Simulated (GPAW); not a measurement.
Two runs for the C K edge of atom 5 in Nb2CS2 (P-3m1). Run A: GPAW, LDA, excited-electron core hole (neutral cell), 15-atom cell with 5.7 Å between holes, 5×5×3 k points, dipole transitions, Gaussian full width 0.9 eV up to 4 eV, rising linearly to 3.5 eV at 25 eV. Run B differs in one choice.

Energy from the lowest empty level; intensity scaled to a mean of 1 over the first 20 eV:

| E (eV) | A | B |
| --- | --- | --- |
| -2.0 | 0.00 | 0.00 |
| -1.5 | 0.00 | 0.00 |
| -1.0 | 0.00 | 0.00 |
| -0.5 | 0.02 | 0.11 |
| 0.0 | 0.21 | 0.70 |
| 0.5 | 0.72 | 1.80 |
| 1.0 | 1.64 | 2.44 |
| 1.5 | 2.47 | 2.00 |
| 2.0 | 2.20 | 1.35 |
| 2.5 | 1.39 | 0.88 |
| 3.0 | 0.85 | 0.81 |
| 3.5 | 0.92 | 1.03 |
| 4.0 | 1.21 | 1.79 |
| 4.5 | 1.77 | 2.50 |
| 5.0 | 2.35 | 1.96 |
| 5.5 | 2.08 | 1.24 |
| 6.0 | 1.22 | 0.97 |
| 6.5 | 0.71 | 0.77 |
| 7.0 | 0.63 | 0.65 |
| 7.5 | 0.68 | 0.82 |
| 8.0 | 0.82 | 1.09 |
| 8.5 | 0.98 | 1.22 |
| 9.0 | 1.05 | 1.20 |
| 9.5 | 1.06 | 1.10 |
| 10.0 | 1.12 | 1.01 |
| 10.5 | 1.16 | 0.99 |
| 11.0 | 1.14 | 0.98 |
| 11.5 | 1.07 | 0.98 |
| 12.0 | 0.99 | 0.99 |
| 12.5 | 0.93 | 0.95 |
| 13.0 | 0.88 | 0.85 |
| 13.5 | 0.82 | 0.74 |
| 14.0 | 0.75 | 0.65 |
| 14.5 | 0.68 | 0.58 |
| 15.0 | 0.62 | 0.54 |
| 15.5 | 0.58 | 0.52 |
| 16.0 | 0.55 | 0.51 |
| 16.5 | 0.54 | 0.51 |
| 17.0 | 0.52 | 0.50 |
| 17.5 | 0.51 | 0.49 |
| 18.0 | 0.49 | 0.47 |
| 18.5 | 0.48 | 0.46 |
| 19.0 | 0.47 | 0.46 |
| 19.5 | 0.47 | 0.47 |
| 20.0 | 0.47 | 0.46 |
| 20.5 | 0.47 | 0.46 |
| 21.0 | 0.46 | 0.45 |
| 21.5 | 0.45 | 0.45 |
| 22.0 | 0.45 | 0.47 |
| 22.5 | 0.46 | 0.50 |
| 23.0 | 0.49 | 0.55 |
| 23.5 | 0.52 | 0.60 |
| 24.0 | 0.56 | 0.64 |
| 24.5 | 0.60 | 0.68 |
| 25.0 | 0.63 | 0.70 |
| 25.5 | 0.65 | 0.72 |
| 26.0 | 0.67 | 0.73 |
| 26.5 | 0.70 | 0.74 |
| 27.0 | 0.72 | 0.75 |
| 27.5 | 0.74 | 0.76 |
| 28.0 | 0.76 | 0.76 |
| 28.5 | 0.77 | 0.76 |
| 29.0 | 0.78 | 0.75 |
| 29.5 | 0.78 | 0.74 |
| 30.0 | 0.77 | 0.73 |
| 30.5 | 0.77 | 0.72 |
| 31.0 | 0.77 | 0.73 |
| 31.5 | 0.78 | 0.74 |
| 32.0 | 0.79 | 0.76 |

Question: What was changed?
a) the volume of the cell
b) the plane-wave cutoff
c) the size of the supercell
d) the broadening

(c): run B changes the supercell atoms from 15 to 5, and the k mesh follows the cell. Against the first run the r.m.s. difference is 32 %. A shift of -0.6 eV leaves 9 %. Another feature, at 4.5 eV (2.50), becomes the highest below 16 eV; the one at 1.6 eV (2.50) is now at 1.0 eV (2.44). Other settings could leave a like mark; this is the one that was changed.

Measured cost of the runs behind these results (GPAW, LDA, Nb2CS2, cutoff 430 eV), all on 4 MPI ranks of AMD EPYC 9R45 (Zen 5), shared host:

| run | atoms | k-mesh | spectrum's k-mesh | empty bands | core hole | wall time |
| --- | --- | --- | --- | --- | --- | --- |
| SCF | 5 | 9×9×3 | – | – | – | 7.7 s |
| core-level spectrum | 15 | 4×4×3 | 5×5×3 | 174 | XCH | 86 s |
| core-level spectrum (altered settings) | 5 | 7×7×3 | 9×9×3 | 60 | XCH | 15 s |

[Hosts, paths, dates, database ids (printed as entryN), source tags and the programs' standing remarks are cut or masked in the printed files.]

[Lists of maxima count a maximum above −3 eV only where it reaches 4 % of the highest in the window and stands out from its surroundings by 2 % of it (1.5 % where it reaches 55 %); shoulders and weaker maxima are passed over, and of the rest the first, up to two pre-edge ones and the few strongest are named.]
